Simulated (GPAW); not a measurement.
## Cost against accuracy in the optics of GaP

Aim: to see which settings the spectrum of GaP depends on, and what each costs.

Main program and level: GPAW 26.7.0; DFT, PBE, plane-wave PAW (GPAW data sets), scalar-relativistic, RPA, optical limit.

Report form: the programs' logs are mostly left out.

### 1. The structure

Symmetry: F-43m, No. 216, cubic system. Conventional cell: a = 5.451 Å, b = 5.451 Å, c = 5.451 Å, α = 90.00°, β = 90.00°, γ = 90.00°. Nearest to Ga lie 4 P at 2.36 Å. Nearest to P lie 4 Ga at 2.36 Å. Farther neighbours are not listed.

Coordinates:

```cif
data_structure
_symmetry_space_group_name_H-M 'P 1'
_symmetry_Int_Tables_number 1
_cell_length_a 3.8541
_cell_length_b 3.8541
_cell_length_c 3.8541
_cell_angle_alpha 60.000
_cell_angle_beta 60.000
_cell_angle_gamma 60.000
_cell_volume 40.48
loop_
_atom_site_label
_atom_site_type_symbol
_atom_site_fract_x
_atom_site_fract_y
_atom_site_fract_z
_atom_site_occupancy
Ga1 Ga 0.00000 0.00000 0.00000 1
P2 P 0.75000 0.75000 0.75000 1
```

### 2. Bands for the response

The response needs many more empty bands than the density does.

This step: DFT, PBE, plane-wave PAW (GPAW data sets), scalar-relativistic, bands at fixed density (GPAW 26.7.0).

Input file nscf.py:

```python
from ase.dft.bandgap import bandgap
from gpaw import GPAW, FermiDirac

calc = GPAW('gs.gpw').fixed_density(kpts={'size': (13, 13, 13), 'gamma': True}, nbands=34, convergence={'bands': 28},
                                    occupations=FermiDirac(0.001), txt='nscf.txt')
print('gap (eV)', bandgap(calc, output=None)[0])
print('direct gap (eV)', bandgap(calc, direct=True, output=None)[0])
print('top band over the Fermi level (eV)', min(calc.get_eigenvalues(kpt=k)[27] for k in range(len(calc.get_ibz_k_points()))) - calc.get_fermi_level())
calc.write('full.gpw', mode='all')
```

Command:

```
> OMP_NUM_THREADS=1 python nscf.py
```

It took 61 s on 1 thread of Arm Neoverse V1, shared host; peak memory 0.21 GiB.

Numbers from this step:

| Item | Value |
| --- | --- |
| gap on the k-mesh | 1.634 eV |
| direct gap on the mesh | 1.895 eV |

### 3. Dielectric function, RPA

Transitions between filled and empty bands, summed over the zone, give the optical response, so mesh, band count and broadening shape it.

The induced potential is part of this response.

This step: DFT, PBE, plane-wave PAW (GPAW data sets), scalar-relativistic, RPA, optical limit (GPAW 26.7.0).

Input file df.py:

```python
from gpaw.response.df import DielectricFunction

df = DielectricFunction('full.gpw', frequencies={'type': 'nonlinear', 'domega0': 0.03, 'omega2': 8},
                        ecut=70,
                        eta=0.12,
                        nbands=28,
                        txt='df.txt')
for direction in ['x']:
    df.get_dielectric_function(xc='RPA', direction=direction, filename=f'df_{direction}.csv')
```

Command:

```
> OMP_NUM_THREADS=1 python df.py
```

The job ended after 7.9 s (1 thread; peak memory 0.27 GiB).

This step gave:

```
electronic dielectric constant ε∞, mean over x, y and z (by symmetry where fewer were run) : 9.401
main peak of Im epsilon, first axis                                                        : 4.462 eV
```

The Im ε, E ∥ x has structure finer than the step of the table below, so its rows give means over 0.5 eV, whole bins alone (the curve runs from 0 to 14.0 eV). Peaks (eV: height): 2.86: 10.1, 4.47: 21.8, 5.08: 19.6, 6.66: 8.99.

Values under the direct gap are tails of Lorentzian lines. The Im ε, E ∥ x by photon energy; means over each step:

```csv
photon energy (eV),"Im ε, E ∥ x"
0.5,0.0629
1.0,0.147
1.5,0.338
2.0,0.950
2.5,3.13
3.0,8.45
3.5,9.95
4.0,13.9
4.5,18.1
5.0,17.1
5.5,9.84
6.0,7.74
6.5,7.57
7.0,4.87
7.5,3.55
8.0,2.71
8.5,2.45
9.0,2.37
9.5,1.86
10.0,1.69
10.5,1.44
11.0,1.21
11.5,0.993
12.0,0.812
12.5,0.740
13.0,0.597
13.5,0.545
```

### 4. ALDA kernel with scissors of 2 eV

ALDA on top of RPA lets exchange and correlation respond too.

This step: DFT, PBE, plane-wave PAW (GPAW data sets), scalar-relativistic, linear-response TDDFT with the ALDA kernel, optical limit (GPAW 26.7.0).

Edit df.py of step 3 so:

```diff
@@ -6,4 +6,5 @@
                         nbands=28,
+                        eshift=2,
                         txt='df.txt')
 for direction in ['x']:
-    df.get_dielectric_function(xc='RPA', direction=direction, filename=f'df_{direction}.csv')
+    df.get_dielectric_function(xc='ALDA', direction=direction, filename=f'df_{direction}.csv')
```

Command:

```
> OMP_NUM_THREADS=1 python df.py
```

Run time: 9.3 s. Hardware: 1 thread; peak memory 0.55 GiB.

Read-outs, printed or worked out from the files:

* electronic dielectric constant ε∞, mean over x, y and z (by symmetry where fewer were run): 7.180
* main peak of Im epsilon, first axis: 6.444 eV

The Im ε has structure finer than the step of the table below, so its rows give means over 0.5 eV, whole bins alone (the curve runs from 0 to 14.0 eV). Peaks (eV: height): base run 2.86: 10.1, 4.47: 21.8, 5.08: 19.6, 6.66: 8.99; ALDA kernel with scissors of 2 eV 4.84: 11.0, 6.44: 23.6, 7.04: 20.0.

The runs together. Im ε against photon energy; means over each step:

```csv
photon energy (eV),base run,ALDA kernel with scissors of 2 eV
0.5,0.0629,0.0184
1.0,0.147,0.0385
1.5,0.338,0.0624
2.0,0.950,0.0937
2.5,3.13,0.139
3.0,8.45,0.215
3.5,9.95,0.412
4.0,13.9,1.07
4.5,18.1,3.50
5.0,17.1,9.37
5.5,9.84,11.2
6.0,7.74,15.8
6.5,7.57,19.6
7.0,4.87,17.8
7.5,3.55,9.71
8.0,2.71,7.82
8.5,2.45,7.72
9.0,2.37,4.65
9.5,1.86,3.51
10.0,1.69,2.68
10.5,1.44,2.47
11.0,1.21,2.38
11.5,0.993,1.85
12.0,0.812,1.73
12.5,0.740,1.41
13.0,0.597,1.22
13.5,0.545,0.970
```

ε∞ goes from 9.40 to 7.18 and the main peak goes from 4.46 to 6.44 eV, at about the same cost with the bands' step included (this step alone took 9.3 s, against 7.9 s). Kernel and scissors change together here, so their effects are mixed.

### 5. Outcome

| Property | Result |
| --- | --- |
| electronic dielectric constant ε∞, mean over x, y and z (by symmetry where fewer were run) (RPA) | 9.40 |
| main peak of Im epsilon, first axis | 4.46 eV |

What this shows: ε∞ moves in “ALDA kernel with scissors of 2 eV” (-24 %). On the mesh the gap is 1.63 eV and the least direct gap 1.89 eV, so on this mesh the band edges lie at different points. In the base spectrum excitons and phonon-assisted transitions are missing; PBE gaps are as a rule too small, which pulls the onset down and ε∞ up. The sum runs over mesh points, so small or evenly spaced maxima can still be ripples of the mesh.

[Machine, clock and banner lines and Python warnings are left out of the logs.]

[Logs are printed without paths, hosts, clocks, repeated set-up lines and the standing remarks that a program may print on its own settings, such as how far it seeks lower states.]

[Hosts, paths, dates, database ids (printed as entryN), source tags and the programs' standing remarks are cut or masked in the printed files.]
